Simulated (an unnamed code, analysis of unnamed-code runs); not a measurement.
## KPF6 (R-3): the host for defect calculations

Aim: the runs on the perfect crystal KPF6 (R-3) that a defect calculation needs first.

Program: the unnamed code. Level of theory: plane-wave PAW DFT, PBEsol; relaxation of the host's cell and atoms; PAW set soft_1, in the first sound run; inputs show where later runs differ. Results are calculated unless marked as measured.

### 1. Starting point

The structure is trigonal, space group R-3 (No. 148). The conventional cell has a = 7.119 Å, b = 7.119 Å, c = 6.983 Å, α = 90.00°, β = 90.00°, γ = 120.00°. Nearest to K lie 12 F at 2.82 to 2.87 Å. P has 6 F at 1.62 Å nearest. Nearest to F lie 1 P at 1.62 Å and 2 K at 2.82 to 2.87 Å. Farther neighbours and most contacts between anions are not listed.

### 2. Host cell relaxation

Cell and atoms are relaxed together, until forces and stress fall under their thresholds.

The input, cell/input.yaml:

```yaml
crystal:
  lattice:
    - [3.5592606, 2.0549401, 2.3275948]
    - [-3.5592606, 2.0549401, 2.3275948]
    - [0.0, -4.1098802, 2.3275948]
  atoms:
    - { symbol: K, position: [0.5, 0.5, 0.5] }
    - { symbol: P, position: [1.0, 0.0, 0.0] }
    - { symbol: F, position: [0.26350852, 0.92280948, 0.21812741] }
    - { symbol: F, position: [0.21812741, 0.26350852, 0.92280948] }
    - { symbol: F, position: [0.07719052, 0.78187259, 0.73649148] }
    - { symbol: F, position: [0.78187259, 0.73649148, 0.07719052] }
    - { symbol: F, position: [0.73649148, 0.07719052, 0.78187259] }
    - { symbol: F, position: [0.92280948, 0.21812741, 0.26350852] }
basis:
  ecutwfc: 420
  xc_grid: 2
hamiltonian:
  xc: pbesol
  pseudopotentials: { kind: paw, paw: { folder: soft_1 }, xc_functional: pbe }
kpoints:
  mp_grid: { grid: [6, 6, 6] }
scf:
  occupations: { method: fixed }
  max_iter: 100
relax:
  f_tol: 0.005
  max_steps: 60
  cell: {}
output:
  forces: true
  stress: true
checkpoint:
  write: "../cell.run"
  compress: false
  write_wavefunctions: false
  write_every: 100000
```

On the command line:

```
dft run input.yaml --threads 4 --pin off --max-ram 11304MiB --backend cpu --events-out ev --progress --plain --runs-dir out
```

Numbers of over 12 decimals in the logs are rounded to 6 here.

What it wrote:

```text
[... repeated set-up lines and file paths are left out, and long positions are rounded to six places ...]
Engine: dft, aarch64-unknown-linux-gnu
Pseudopotentials: kind: paw
Pseudopotential: K, paw, valence charge 9, recommended cutoff 420 eV (normal), soft_1/K.paw
Pseudopotential: P, paw, valence charge 5, recommended cutoff 420 eV (normal), soft_1/P.paw
Pseudopotential: F, paw, valence charge 7, recommended cutoff 420 eV (normal), soft_1/F.paw
Functional definition: PBEsol
  exchange = pbesol_x
  correlation = pbesol_c
Crystal: 8 atoms, lattice volume = 102.145 Å³
Basis set: ecut = 420 eV, 2005 PW (Γ), exchange–correlation on 64×64×64 points (8 copies of the dense FFT grid, shifted against one another)
Bands: 36, of which v1, the nominal top of the filled ones, is band 28 counted from 1 (27 counted from 0)
Symmetry: 6 space group operations
Space group: R-3 (ITA 148), of the structure as read, at distance tolerance 4.7e-5 Å
k-points: 40 of 216
Non-local potential: K, projectors of the file, l = 0: 3, l = 1: 2, l = 2: 2
Non-local potential: P, projectors of the file, l = 0: 2, l = 1: 2, l = 2: 1
Non-local potential: F, projectors of the file, l = 0: 2, l = 1: 2, l = 2: 1
PAW form: soft (Blöchl's): semilocal exchange-correlation on the pseudo side does not see the compensation charge
PAW frozen core: K, regenerated for the run's functional, and the local potential with it (the file was generated under x = pbe(κ = 0.804, μ = 0.219515), c = pbe(β = 0.066725))
PAW frozen core: P, regenerated for the run's functional, and the local potential with it (the file was generated under x = pbe(κ = 0.804, μ = 0.219515), c = pbe(β = 0.066725))
PAW frozen core: F, regenerated for the run's functional, and the local potential with it (the file was generated under x = pbe(κ = 0.804, μ = 0.219515), c = pbe(β = 0.066725))
PAW one-centre angular grid: K, 110 points (default); XC on 64 Gauss nodes
PAW one-centre angular grid: P, 110 points (default); XC on 64 Gauss nodes
PAW one-centre angular grid: F, 110 points (default); XC on 64 Gauss nodes
Initial density: superposition of atomic densities (chi_scale 0.1, normalization cell, long waves kept (reshape's long-wave potential 0.02 eV rms))
Initial wavefunctions: pseudopotential atomic-orbital guess
Functional: x = pbesol(κ = 0.804, μ = 0.123457), c = pbesol(β = 0.046)
SCF iter   1: F=—  HF=-7068.277166 eV  |F-HF|=—  |Δ(HF+E_count)|=         —  Δρ=7.28e-2  dr2=7.72e0  ethr=3.10e-3  ⟨swp⟩=5.9  Hψ=6483  notcnv=0  defer=168
preconditioner: auto → Resta (q_TF=auto, 2.468 Å⁻¹)  ε∞=3.5  [insulator: Δε(μ)=6.349 eV  Ē_g=16.966 eV  n_scr=24 (ndim 8)  ℏωp=27.0 eV  f_vac=0.037  ε∞_Penn≈3.5]
SCF iter   2: F=—  HF=-7065.733730 eV  |F-HF|=—  |Δ(HF+E_count)|=    2.54e0  Δρ=3.68e-2  dr2=2.18e0  ethr=3.10e-3  ⟨swp⟩=4.1  Hψ=3506  notcnv=0  defer=196
SCF iter   3: F=—  HF=-7064.728061 eV  |F-HF|=—  |Δ(HF+E_count)|=    1.01e0  Δρ=8.64e-3  dr2=1.24e-1  ethr=3.10e-3  ⟨swp⟩=4.0  Hψ=4232  notcnv=0  defer=171
automatic band count: iteration 3 solves 35 bands in place of 36: the levels show a gap, and the empty bands left out lie too high to hold charge; the band table lists the bands solved (type scf.n_extra_bands for more)
SCF iter   4: F=—  HF=-7064.687387 eV  |F-HF|=—  |Δ(HF+E_count)|=   4.07e-2  Δρ=4.98e-3  dr2=1.39e-2  ethr=2.22e-4  ⟨swp⟩=3.6  Hψ=2521  notcnv=0  defer=198
SCF iter   5: F=—  HF=-7064.685338 eV  |F-HF|=—  |Δ(HF+E_count)|=   2.05e-3  Δρ=1.65e-3  dr2=1.69e-3  ethr=2.49e-5  ⟨swp⟩=3.0  Hψ=2568  notcnv=0  defer=159
automatic band count: iteration 5 solves 34 bands in place of 35: the levels show a gap, and the empty bands left out lie too high to hold charge; the band table lists the bands solved (type scf.n_extra_bands for more)
SCF iter   6: F=—  HF=-7064.685794 eV  |F-HF|=—  |Δ(HF+E_count)|=   4.56e-4  Δρ=3.92e-4  dr2=1.28e-4  ethr=3.01e-6  ⟨swp⟩=2.2  Hψ=2258  notcnv=0  defer=159
SCF iter   7: F=—  HF=-7064.685906 eV  |F-HF|=—  |Δ(HF+E_count)|=   1.12e-4  Δρ=6.71e-5  dr2=4.03e-6  ethr=2.28e-7  ⟨swp⟩=2.0  Hψ=2497  notcnv=0  defer=159
SCF iter   8: F=—  HF=-7064.685977 eV  |F-HF|=—  |Δ(HF+E_count)|=   7.11e-5  Δρ=8.48e-6  dr2=7.16e-8  ethr=1.79e-10  ⟨swp⟩=4.2  Hψ=6320  notcnv=0
SCF iter   9: F=-7064.685977 eV  HF=-7064.685977 eV  |F-HF|=4.89e-9  |Δ(HF+E_count)|=   6.09e-8  Δρ=2.07e-6  dr2=4.70e-9  ethr=1.28e-10  ⟨swp⟩=3.0  Hψ=4742  notcnv=0
SCF 1 converged in 9 iterations: F = -7064.685977 eV  dr2 = 4.70e-9
  greatest PAW one-centre occupation: 0.986 electrons in one spin orbital (limit 2), on the K atom at site 0 (counted from 0), in its partial waves of l = 0
relax step   1: F+E_penalty+E_count = -7064.68597736 eV  Δ(F+E_penalty+E_count) = +0.000e0 eV  max|allowed force component| = 1.355e-1 eV/Å  Δτ_max = 0.0000 Å  P = +2.133 GPa  Ω = 102.145 Å³  (9 SCF iters, dr2 threshold 1.00e-7 eV, accepted)
[... the SCF cycles and remarks between the steps are left out from here to the last step ...]
relax step   2: F+E_penalty+E_count = -7064.69179850 eV  Δ(F+E_penalty+E_count) = -5.821e-3 eV  max|allowed force component| = 1.352e-1 eV/Å  Δτ_max = 0.0251 Å  P = +0.608 GPa  Ω = 107.433 Å³  energy of the carried Pulay correction = -1.286e-2 eV  (6 SCF iters, dr2 threshold 8.00e-7 eV, accepted)
relax step   3: F+E_penalty+E_count = -7064.69525371 eV  Δ(F+E_penalty+E_count) = -3.455e-3 eV  max|allowed force component| = 7.073e-2 eV/Å  Δτ_max = 0.0052 Å  P = +0.399 GPa  Ω = 106.872 Å³  energy of the carried Pulay correction = -1.153e-2 eV  (5 SCF iters, dr2 threshold 8.00e-7 eV, accepted)
relax step   4: F+E_penalty+E_count = -7064.69612871 eV  Δ(F+E_penalty+E_count) = -8.750e-4 eV  max|allowed force component| = 3.631e-3 eV/Å  Δτ_max = 0.0038 Å  P = +0.022 GPa  Ω = 106.819 Å³  energy of the carried Pulay correction = -1.140e-2 eV  (4 SCF iters, dr2 threshold 4.48e-7 eV, accepted)
relax step   5: F+E_penalty+E_count = -7064.71183074 eV  Δ(F+E_penalty+E_count) = -1.570e-2 eV  max|allowed force component| = 5.095e-3 eV/Å  Δτ_max = 0.0000 Å  P = +0.337 GPa  Ω = 106.819 Å³  stress off target by 3.54e-1 GPa  SCF on the basis re-selected at this cell (its energy is not comparable with the rows above)  (6 SCF iters)
relax step   6: F+E_penalty+E_count = -7064.71041050 eV  Δ(F+E_penalty+E_count) = +1.420e-3 eV  max|allowed force component| = 4.759e-3 eV/Å  Δτ_max = 0.0124 Å  P = +0.085 GPa  Ω = 108.054 Å³  energy of the carried Pulay correction = -3.121e-3 eV  (6 SCF iters, dr2 threshold 3.14e-7 eV, accepted)
relax step   7: F+E_penalty+E_count = -7064.70931502 eV  Δ(F+E_penalty+E_count) = +1.095e-3 eV  max|allowed force component| = 3.861e-3 eV/Å  Δτ_max = 0.0098 Å  P = -0.002 GPa  Ω = 108.561 Å³  energy of the carried Pulay correction = -4.482e-3 eV  (6 SCF iters, dr2 threshold 3.04e-8 eV, accepted)
relax step   8: F+E_penalty+E_count = -7064.70882673 eV  Δ(F+E_penalty+E_count) = +4.883e-4 eV  max|allowed force component| = 5.839e-3 eV/Å  Δτ_max = 0.0100 Å  P = -0.040 GPa  Ω = 108.766 Å³  energy of the carried Pulay correction = -5.049e-3 eV  (8 SCF iters, accepted)
relax step   9: F+E_penalty+E_count = -7064.70859715 eV  Δ(F+E_penalty+E_count) = +2.296e-4 eV  max|allowed force component| = 6.917e-3 eV/Å  Δτ_max = 0.0143 Å  P = -0.058 GPa  Ω = 108.875 Å³  energy of the carried Pulay correction = -5.351e-3 eV  (6 SCF iters, dr2 threshold 7.27e-9 eV, accepted)
relax step  10: F+E_penalty+E_count = -7064.70869584 eV  Δ(F+E_penalty+E_count) = -9.869e-5 eV  max|allowed force component| = 5.079e-3 eV/Å  Δτ_max = 0.0138 Å  P = -0.040 GPa  Ω = 108.858 Å³  energy of the carried Pulay correction = -5.306e-3 eV  (6 SCF iters, dr2 threshold 1.19e-8 eV, accepted)
relax step  11: F+E_penalty+E_count = -7064.70876699 eV  Δ(F+E_penalty+E_count) = -7.115e-5 eV  max|allowed force component| = 7.975e-3 eV/Å  Δτ_max = 0.0086 Å  P = +0.041 GPa  Ω = 108.836 Å³  energy of the carried Pulay correction = -5.245e-3 eV  (6 SCF iters, dr2 threshold 1.61e-9 eV, accepted)
relax step  12: F+E_penalty+E_count = -7064.70883916 eV  Δ(F+E_penalty+E_count) = -7.217e-5 eV  max|allowed force component| = 4.850e-3 eV/Å  Δτ_max = 0.0117 Å  P = -0.014 GPa  Ω = 108.814 Å³  energy of the carried Pulay correction = -5.183e-3 eV  (6 SCF iters, dr2 threshold 3.97e-9 eV, accepted)
iter 1 solved again at ethr=4.20e-8 eV; its pass at ethr=3.10e-3 eV (dr2=2.35e-5 eV) is discarded
SCF iter   1: F=—  HF=-7064.714174 eV  |F-HF|=—  |Δ(HF+E_count)|=         —  Δρ=2.08e-4  dr2=5.15e-6  ethr=4.20e-8  ⟨swp⟩=4.0  Hψ=10950  notcnv=0  defer=238
SCF iter   2: F=—  HF=-7064.714378 eV  |F-HF|=—  |Δ(HF+E_count)|=   2.05e-4  Δρ=9.29e-5  dr2=1.13e-6  ethr=9.20e-9  ⟨swp⟩=2.0  Hψ=2354  notcnv=0  defer=238
SCF iter   3: F=—  HF=-7064.714446 eV  |F-HF|=—  |Δ(HF+E_count)|=   6.78e-5  Δρ=3.12e-5  dr2=1.07e-7  ethr=2.02e-9  ⟨swp⟩=2.3  Hψ=1958  notcnv=0  defer=238
SCF iter   4: F=—  HF=-7064.714453 eV  |F-HF|=—  |Δ(HF+E_count)|=   6.71e-6  Δρ=1.27e-6  dr2=1.71e-9  ethr=1.91e-10  ⟨swp⟩=2.5  Hψ=2499  notcnv=0  defer=238
SCF iter   5: F=-7064.714453 eV  HF=-7064.714453 eV  |F-HF|=1.80e-10  |Δ(HF+E_count)|=  9.19e-11  Δρ=2.79e-7  dr2=5.14e-11  ethr=1.00e-12  ⟨swp⟩=3.7  Hψ=6385  notcnv=0
SCF 13 converged in 5 iterations: F = -7064.714453 eV  dr2 = 5.14e-11
relax step  13: F+E_penalty+E_count = -7064.71445268 eV  Δ(F+E_penalty+E_count) = -5.614e-3 eV  max|allowed force component| = 4.322e-3 eV/Å  Δτ_max = 0.0000 Å  P = +0.032 GPa  Ω = 108.814 Å³  stress off target by 3.95e-2 GPa  SCF on the basis re-selected at this cell (its energy is not comparable with the rows above)  (5 SCF iters)
basis re-selected at this cell: Δ(F+E_penalty+E_count) = -5.614e-3 eV, ΔP = +0.046 GPa vs the last step (what re-selecting the basis moved, of the pressure what is left beyond the Pulay correction that the steps carried, after the strain that the cell walked [...]
SCF converged after 5 iterations
Free energy (F): -7064.714453 eV
Harris-Foulkes:  -7064.714453 eV  (|F-HF|=1.80e-10)
Internal energy: -7064.714453 eV  (E = F + TS)
E sigma→0 (E₀):  -7064.714453 eV
Fermi energy:    0.489705 eV
--- Per-component energies (eV) ---
  E_band       = -435.426944
  E_kinetic    = 1522.871192
  E_local      = -4777.517349  (includes V_loc(G=0)·N_el)
  E_nonlocal   = 565.235465
  E_hartree    = 1771.890397
  E_xc         = -663.900947
  E_vxc        = -816.385909  (∫ρ·V_xc dr)
  E_paw        = -2493.540212  (= ΣΔE_a)
  E_vpaw       = -473.415476  (= ΣTr[D̂ρ^β])
  E_aug_tail   = 0.004276  (compensation charges beyond the density's cutoff)
  E_ewald      = -2990.165911
  E_core_change = 0.408637  (= ΣΔE_core)
  E_smearing   = -0.000000  (= −TS)
  E_closure    = -0.000000  (closes the sum)
  Σ components = -7064.714453   (vs F -7064.714453, Δ=0.00e0)
--- Forces (eV/Å), atoms counted from 1 ---
  atom   1  K      0.00000000     0.00000000    -0.00000000
  atom   2  P      0.00000000     0.00000000     0.00000000
  atom   3  F     -0.00385072     0.00197529    -0.00028928
  atom   4  F      0.00021470    -0.00432247    -0.00028928
  atom   5  F     -0.00363602    -0.00234717     0.00028928
  atom   6  F     -0.00021470     0.00432247     0.00028928
  atom   7  F      0.00385072    -0.00197529     0.00028928
  atom   8  F      0.00363602     0.00234717    -0.00028928
  max |Σ_I F_I| component: 1.19e-18 eV/Å
--- Stress (GPa, compression-positive) ---
        0.039477       0.000000       0.000000
       -0.000000       0.039477       0.000000
        0.000000       0.000000       0.017609
  P = ⅓ Tr σ = 0.0322 GPa (0.322 kbar)
--- Relaxed structure (11 steps of the walk, 11 accepted, 2 SCFs on fresh bases) ---
  F+E_penalty+E_count = -7064.71445268 eV   max|allowed force component| = 4.322e-3 eV/Å   (the final SCF, on the basis selected at the relaxed cell)
  cell:  # Å, volume = 108.8140 Å³
    - [3.649904, 2.107273, 2.357931]
    - [-3.649904, 2.107273, 2.357931]
    - [2.4504468469515314e-18, -4.214546, 2.357931]
  atoms:
    - { symbol: K, position: [0.5, 0.5, 0.5] }
    - { symbol: P, position: [1.0, 1.1102230246251565e-16, 0.0] }
    - { symbol: F, position: [0.248864, 0.924837, 0.227330] }
    - { symbol: F, position: [0.227330, 0.248864, 0.924837] }
    - { symbol: F, position: [0.075163, 0.772670, 0.751136] }
    - { symbol: F, position: [0.772670, 0.751136, 0.075163] }
    - { symbol: F, position: [0.751136, 0.075163, 0.772670] }
    - { symbol: F, position: [0.924837, 0.227330, 0.248864] }
```

Elapsed: 23 s, on 4 threads of Arm Neoverse V1, shared host; peak memory 0.48 GiB.

The steps of the relaxation:

| step | energy less that of the first step (eV) | largest force component (eV/Å) | pressure (GPa) | volume (Å³) |
| --- | --- | --- | --- | --- |
| 1 | 0.0000 | 0.1355 | 2.13 | 102.15 |
| 2 | -0.0058 | 0.1352 | 0.61 | 107.43 |
| 3 | -0.0093 | 0.0707 | 0.40 | 106.87 |
| 4 | -0.0102 | 0.0036 | 0.02 | 106.82 |
| 5 | -0.0259 | 0.0051 | 0.34 | 106.82 |
| 6 | -0.0244 | 0.0048 | 0.09 | 108.05 |
| 7 | -0.0233 | 0.0039 | 0.00 | 108.56 |
| 8 | -0.0229 | 0.0058 | -0.04 | 108.77 |
| 9 | -0.0226 | 0.0069 | -0.06 | 108.87 |
| 10 | -0.0227 | 0.0051 | -0.04 | 108.86 |
| 11 | -0.0228 | 0.0080 | 0.04 | 108.84 |
| 12 | -0.0229 | 0.0049 | -0.01 | 108.81 |
| 13* | -0.0285 | 0.0043 | 0.03 | 108.81 |

Relaxation steps marked * repeat the geometry before them on a plane-wave basis chosen anew for their cell, so energy and pressure can jump there. The log counts 2 steps on a newly chosen plane-wave basis, not all of them marked here; energy and pressure can jump at such steps.

Forces are held to the 6 operations that the run works with; a distortion that breaks them can't arise in this run.

| conventional cell, symmetrised | before | after | change |
| --- | --- | --- | --- |
| a (Å) | 7.119 | 7.300 | +2.5 % |
| b (Å) | 7.119 | 7.300 | +2.5 % |
| c (Å) | 6.983 | 7.074 | +1.3 % |
| volume (Å³/atom) | 12.77 | 13.60 | +6.5 % |

The atoms that moved most (Å, as changes of fractional coordinates times the final cell):

| atom | dx | dy | dz | length |
| --- | --- | --- | --- | --- |
| F5 | 0.026 | -0.085 | 0.008 | 0.090 |
| F6 | -0.087 | 0.020 | 0.008 | 0.090 |
| F4 | 0.087 | -0.020 | -0.008 | 0.090 |
| F8 | -0.026 | 0.085 | -0.008 | 0.090 |
| F3 | -0.061 | -0.065 | -0.008 | 0.090 |
| F7 | 0.061 | 0.065 | 0.008 | 0.090 |

Numbers from this step:

```yaml
pressure: 0.03219 GPa
```

The relaxation ends with a largest force component of 0.0043 eV/Å and a pressure of 0.03 GPa.

(Continued in part 2 of 4.)

[Logs are printed without paths, hosts, clocks, repeated set-up lines and the standing remarks that a program may print on its own settings, such as how far it seeks lower states.]

[Hosts, paths, dates, database ids (printed as entryN), source tags and the programs' standing remarks are cut or masked in the printed files.]

[Runs of the host that timed out are not shown.]

[For some hosts the program warned that the k-mesh of the response run may be too coarse for force constants and the static dielectric constant; such warnings are not always shown.]
